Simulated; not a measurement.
**GaS (P6_3/mmc): band gap by G0W0 on PBE**

How far does one-shot GW move the PBE gap of GaS (P6_3/mmc)?

Program: an electronic-structure code. Level of theory: PBE, then G0W0 on it, plane waves, PAW. Results are calculated unless marked as measured.

**The experiments to reproduce.**

- Gap 3.05 eV: direct gap; 77 K; bulk crystal (earlier work) (quoted in “Vapor-liquid-solid growth of highly-mismatched semiconductor nanowires with high-fidelity van der Waals layer stacking”, 2022, arxiv:2211.03366).

- Gap 2.52 eV: optical gap from photocurrent edge; photoconductivity spectroscopy; bulk crystal (thick flake, 300-350 nm, on Au electrodes) (“Growth and Liquid-Phase Exfoliation of GaSe1−xSx Crystals”, 2022, pmc:9605154).

- Gap 2.58 eV: indirect gap from Tauc plot; optical absorption, Tauc plot; 300 K; bulk crystal (layered crystal grown by chemical vapour transport with I2) (“Photoelectric Properties of GaS1−xSex (0 ≤ x ≤ 1) Layered Crystals”, 2024, pmc:11054839).

This is a report of a sequence of runs, with most program output left out.

**1. The starting structure**

The structure is hexagonal, space group P6_3/mmc (No. 194). Conventional cell: a = 3.585 Å, b = 3.585 Å, c = 15.500 Å, α = 90.00°, β = 90.00°, γ = 120.00°. Nearest to Ga lie 3 S at 2.34 Å and 1 Ga at 2.48 Å. S has 3 Ga at 2.34 Å nearest. Farther neighbours and most contacts between anions are not listed.

The cell and positions come from the Crystallography Open Database and are kept as given unless a step says otherwise. The default PAW set here is soft_2. Its files were made with PBE.

**2. Bands along the symmetry lines**

The cheap functional maps the bands first; the places of the edges decide which points the dearer methods must see.

This step: DFT, PBE, plane waves, PAW.

The input, input.yaml:

```yaml
crystal:
  lattice:
    - [3.585, 0.0, 0.0]
    - [-1.7925, 3.1047010726, 0.0]
    - [0.0, 0.0, 15.5]
  atoms:
    - { symbol: Ga, position: [0.3333333333, 0.6666666667, 0.17] }
    - { symbol: Ga, position: [0.6666666667, 0.3333333333, 0.67] }
    - { symbol: Ga, position: [0.3333333333, 0.6666666667, 0.33] }
    - { symbol: Ga, position: [0.6666666667, 0.3333333333, 0.83] }
    - { symbol: S, position: [0.3333333333, 0.6666666667, 0.6] }
    - { symbol: S, position: [0.6666666667, 0.3333333333, 0.1] }
    - { symbol: S, position: [0.3333333333, 0.6666666667, 0.9] }
    - { symbol: S, position: [0.6666666667, 0.3333333333, 0.4] }
kpoints:
  mp_grid: { grid: [12, 12, 2] }
  band_path:
    path:
      - [[0.0, 0.0, 0.0], [0.5, 0.0, 0.0], [0.33333333, 0.33333333, 0.0], [0.0, 0.0, 0.0], [0.0, 0.0, 0.5], [0.5, 0.0, 0.5], [0.33333333, 0.33333333, 0.5], [0.0, 0.0, 0.5]]
      - [[0.5, 0.0, 0.5], [0.5, 0.0, 0.0]]
      - [[0.33333333, 0.33333333, 0.5], [0.33333333, 0.33333333, 0.0]]
    npoints: 10
hamiltonian:
  xc: pbe
scf:
  occupations: { method: fermi_dirac, width: 0.02 }
  n_extra_bands: 6
output:
  eigenvalues: true
  write_density: true
  write_potential: true
  elf: true
  volumetric_format: npy
```

On the command line:

```
$ dft run input.yaml --threads 3 --pin off --max-ram 64512MiB --backend cuda --events-out ev --progress --plain --runs-dir out --devices 1 --max-vram 24GiB  # rebuilt from the run's record
```

Run time: 7.8 s. Hardware: 1 × NVIDIA H100 80GB HBM3 (shared by 3 runs) with 3 threads of AMD EPYC 7R13 (Zen 3), shared host; peak memory 1.1 GiB.

Numbers from this step:

- filled bands: 38
- gap: 1.577 eV
- valence top at: Γ
- conduction bottom at: M
- least direct gap: 1.644 eV

The gap is indirect, with the least direct gap 0.07 eV higher.

The electronic bands at the labelled points (eV, zero at the top of the highest nominally filled band):

```csv
point,band 35,band 36,band 37,band 38,band 39,band 40,band 41,band 42
Γ,-1.45,-1.43,-1.43,0.00,1.64,2.34,2.84,3.05
halfway,-2.23,-2.07,-1.00,-0.59,2.36,2.76,2.78,2.88
M,-2.58,-2.37,-2.19,-1.64,1.58,1.68,2.06,2.36
halfway,-2.69,-2.25,-2.15,-1.63,2.26,2.27,2.47,3.08
K,-2.37,-2.37,-1.95,-1.95,1.77,2.30,3.17,3.17
halfway,-2.66,-2.32,-0.95,-0.77,2.95,3.12,3.20,3.35
Γ,-1.45,-1.43,-1.43,0.00,1.64,2.34,2.84,3.05
halfway,-1.43,-1.43,-1.22,-0.23,1.80,2.28,2.86,3.01
A,-1.46,-1.46,-0.73,-0.73,2.08,2.08,2.93,2.93
halfway,-2.12,-2.12,-0.74,-0.74,2.51,2.51,2.85,2.85
L,-2.58,-2.58,-1.91,-1.91,1.78,1.78,2.04,2.04
halfway,-2.44,-2.44,-1.84,-1.84,2.27,2.27,2.74,2.74
H,-2.55,-2.55,-1.83,-1.83,2.00,2.00,3.06,3.06
halfway,-2.71,-2.71,-0.82,-0.82,3.06,3.06,3.25,3.25
A,-1.46,-1.46,-0.73,-0.73,2.08,2.08,2.93,2.93
jump to L,-2.58,-2.58,-1.91,-1.91,1.78,1.78,2.04,2.04
halfway,-2.60,-2.43,-2.11,-1.72,1.62,1.80,1.98,2.27
M,-2.58,-2.37,-2.19,-1.64,1.58,1.68,2.06,2.36
jump to H,-2.55,-2.55,-1.83,-1.83,2.00,2.00,3.06,3.06
halfway,-2.46,-2.46,-1.89,-1.89,1.83,2.20,3.11,3.11
K,-2.37,-2.37,-1.95,-1.95,1.77,2.30,3.17,3.17
```

Valence density in the ac plane at fractional y = 0.333, with atoms of Ga and S within 0.2 Å of it. It is the smooth field of the valence electrons, not physical close to the nuclei.

Values in e/Å³, 24 rows by 14 columns, each cell a mean:
```
 0  0  0  0  0  0  0  0  0  0  0  0  0  0
 0  0  0  0  0  0  0  0  0  0  0  0  0  0
 0  0  0  0  0  0  0  0  0  1  0  0  0  0
 0  0  0  0  0  0  1  2 10 23 17  4  1  0
 0  0  0  0  0  0  0  2  7 16 12  3  1  0
 0  0  0  0  0  0  0  0  0  1  1  0  0  0
 0  0  0  0  0  0  0  0  1  1  1  1  0  0
 0  0  0  0  0  0  0  3 13 29 21  5  1  0
 0  0  0  0  0  0  0  1  5  9  7  2  1  0
 0  0  0  0  0  0  0  0  0  0  0  0  0  0
 0  0  0  0  0  0  0  0  0  0  0  0  0  0
 0  0  0  0  0  0  0  0  0  0  0  0  0  0
 0  0  0  0  0  0  0  0  0  0  0  0  0  0
 0  0  0  0  0  0  1  1  1  1  1  1  1  0
 0  0  0  0  0  0  1  1  1  0  1  1  1  1
 0  0  0  0  0  0  0  1  1  1  1  1  1  0
 0  0  0  0  0  0  0  0  0  0  0  0  0  0
 0  0  0  0  0  0  0  0  0  0  0  0  0  0
 0  0  0  0  0  0  0  0  0  0  0  0  0  0
 0  0  0  0  0  0  0  0  0  0  0  0  0  0
 0  0  0  0  0  0  1  1  1  1  1  1  1  0
 0  0  0  0  0  0  1  1  1  0  1  1  1  1
 0  0  0  0  0  0  0  1  1  1  1  1  1  0
 0  0  0  0  0  0  0  0  0  0  0  0  0  0
```
Columns run along a (3.6 Å), rows up along c (15.5 Å). Atoms in or near the plane, at fractional coordinates: Ga at (0.67, 0.67), Ga at (0.67, 0.83), S at (0.67, 0.10), S at (0.67, 0.40).

ELF in the ac plane at fractional y = 0.333, with atoms of Ga and S within 0.2 Å of it. It is the smooth field of the valence electrons, not physical close to the nuclei.

Ten even steps from '0' (0.02) to '9' (0.89), each cell a mean:
```
23442100000000
67887531000124
77887642211235
45555321010122
22112222110122
31002466655665
21002344444444
22222221010122
56666421100123
78887642111235
57776420000013
01221000111000
10001358999874
52014799877998
63125898412699
42223578878886
22222223333332
34554210000001
34443210000011
22222345555543
52224688767898
63125898312699
41003699999998
00000135777642
```
Columns run along a (3.6 Å), rows up along c (15.5 Å). Atoms in or near the plane, at fractional coordinates: Ga at (0.67, 0.67), Ga at (0.67, 0.83), S at (0.67, 0.10), S at (0.67, 0.40).

**3. The quasiparticle correction**

Now the one-shot GW correction: screening in the RPA, then the self-energy of the levels asked for.

This step: G0W0 on PBE, plane waves, PAW.

input.yaml, the sections that differ from step 2:

```yaml
kpoints:
  mp_grid: { grid: [6, 6, 2] }
scf:
  occupations: { method: fixed }
gw:
  n_empty_bands: 1278
  ecut_chi: 220.0
  qp_bands: [v2, c2]
  qp_kpoints: band_edges
  screening: { model: contour_deformation }
# crystal, hamiltonian: as in step 2
# output: removed
```

Elapsed: 85 s, on 1 × NVIDIA H100 80GB HBM3 (shared by 3 runs) with 3 threads; peak memory 5.7 GiB.

This step gave:

| Property | Result |
| --- | --- |
| bands summed | 1316 |
| RPA ε∞ on this mesh (eigenvalues) | 5.329, 6.815, 6.815 |
| plane waves in the screening matrix | 1327 |
| q-points in the mesh | 72 |
| G0W0 gap on the mesh | 2.458 eV |
| k of the valence top | 0, 0, 0 |
| k of the conduction bottom | 0, -0.5, 0 |
| starting gap on the mesh | 1.576 eV |
| Z at the valence top | 0.7639 |
| Z at the conduction bottom | 0.7940 |
| least direct G0W0 gap on the computed points | 2.663 eV |

The gap on the mesh goes from 1.58 eV to 2.46 eV, a correction of +0.88 eV. Between the two edge states, bare exchange in place of the xc potential would open the gap by 5.72 eV, and correlation takes back 4.84 eV.

Limits: finite bands, cutoff and mesh; no spin-orbit coupling. v1 is the top filled band, c1 the lowest empty one. Levels before and after the correction, in eV, zero at the valence-band top of each column:

```csv
,conduction bottom,valence top
Kohn-Sham,1.58,0.00
G0W0,2.46,0.00
```

```csv
,level,occupation,energy (eV)
Kohn-Sham,Γ v2,2,-1.425
Kohn-Sham,Γ v1,2,0.000
Kohn-Sham,Γ c1,0,1.643
Kohn-Sham,Γ c2,0,2.342
Kohn-Sham,(0 -0.5 0) v2,2,-2.191
Kohn-Sham,(0 -0.5 0) v1,2,-1.637
Kohn-Sham,(0 -0.5 0) c1,0,1.576
Kohn-Sham,(0 -0.5 0) c2,0,1.680
G0W0,Γ v2,2,-1.444
G0W0,Γ v1,2,0.000
G0W0,Γ c1,0,2.663
G0W0,Γ c2,0,3.427
G0W0,(0 -0.5 0) v2,2,-2.288
G0W0,(0 -0.5 0) v1,2,-1.726
G0W0,(0 -0.5 0) c1,0,2.458
G0W0,(0 -0.5 0) c2,0,2.709
```

How the two edges are built up, in eV (the quasiparticle level is the starting level plus Σx plus Σc less Vxc):

```csv
run,edge,start,Σx,Σc,Vxc,Z,QP
G0W0,valence top,6.35,-17.55,1.19,-15.52,0.76,5.52
G0W0,conduction bottom,7.93,-8.09,-3.65,-11.79,0.79,7.98
```

**4. Spin-orbit coupling**

Spin-orbit coupling can split or shift the edges; a non-collinear run measures by how much.

This step: DFT, PBE with spin-orbit coupling, plane waves, PAW.

input.yaml, the sections that differ from step 3:

```yaml
kpoints:
  mp_grid: { grid: [12, 12, 2] }
  band_path:
    path:
      - [0.0, 0.0, 0.0]
      - [0.5, 0.0, 0.0]
      - [0.33333333, 0.33333333, 0.0]
      - [0.0, 0.0, 0.5]
      - [0.5, 0.0, 0.5]
      - [0.33333333, 0.33333333, 0.5]
    npoints: 1
scf:
  occupations: { method: fixed }
  n_extra_bands: 12
magnetization:
  noncollinear: true
  spin_orbit: true
output:
  eigenvalues: true
# crystal, hamiltonian: as in step 3
# gw: removed
```

The job ended after 8.9 s (1 × NVIDIA H100 80GB HBM3 (shared by 3 runs) with 3 threads; peak memory 1.1 GiB).

This step gave:

```
gap                  : 1.575 eV
valence top at       : Γ
conduction bottom at : M
least direct gap     : 1.643 eV
```

The gap is that of PBE.

With spin-orbit coupling the PBE gap goes from 1.577 eV to 1.575 eV, a change of −0.001 eV, read at the same corners and edge points and on the mesh. Added to the G0W0 gap, 2.458 eV, it gives 2.457 eV.

**5. What came out**

```yaml
pbe_gap: 1.58 eV, indirect
g0w0_gap_on_the_mesh: 2.46 eV, from k = Γ to k = (0.000, -0.500, 0.000)
with_the_spin_orbit_change: 2.46 eV
gw_settings: 6×6×2 mesh, 1278 empty bands, screening to 220 eV
known_limits: not at the basis limit
```

In words: The correction moves the gap on the mesh from 1.58 eV to 2.46 eV (+0.88 eV): the valence edge shifts by −0.83 eV and the conduction edge by +0.05 eV on the run's own scale. Z is 0.76 and 0.79 at the edges, as usual for well-defined quasiparticles. The GW step took 85 s, about 11 times the 7.8 s of the PBE step. The run is at finite bands, cutoff and mesh; with a second rung (632 bands and 132 eV gave 2.39 eV, 1316 bands and 220 eV 2.46 eV), a line in one over the bands estimates the limit at 2.52 eV on this mesh. Against experiment, by G0W0@PBE with the spin-orbit change: the direct gap of 2.66 eV lies −0.39 eV from the measured 3.05 eV (direct, 77 K, quoted 2022); the gap of 2.46 eV lies −0.06 eV from the measured 2.52 eV (optical, 2022); the gap of 2.46 eV lies −0.12 eV from the measured 2.58 eV (indirect, 300 K, 2024). An exciton line or allowed optical edge lies below the quasiparticle gap by the binding energy; a forbidden edge can push the onset above it. The step to the limit would move the fundamental gap by +0.06 eV. The calculation has static nuclei and no excitons; a measured gap holds zero-point and thermal motion, which mostly lowers it.

[Paths, hosts, dates, memory and timing lines, banners, echoed tables and standing remarks are left out of the program output.]

[Logs are printed without paths, hosts, clocks, repeated set-up lines and the standing remarks that a program may print on its own settings, such as how far it seeks lower states.]

[Runs of the session that timed out or met a known fault of the program may be left out.]

[Cells called generated may have been cut or substituted from an entry of the Crystallography Open Database or the Materials Project.]

[Hosts, paths, dates, database ids (printed as entryN), source tags and the programs' standing remarks are cut or masked in the printed files.]
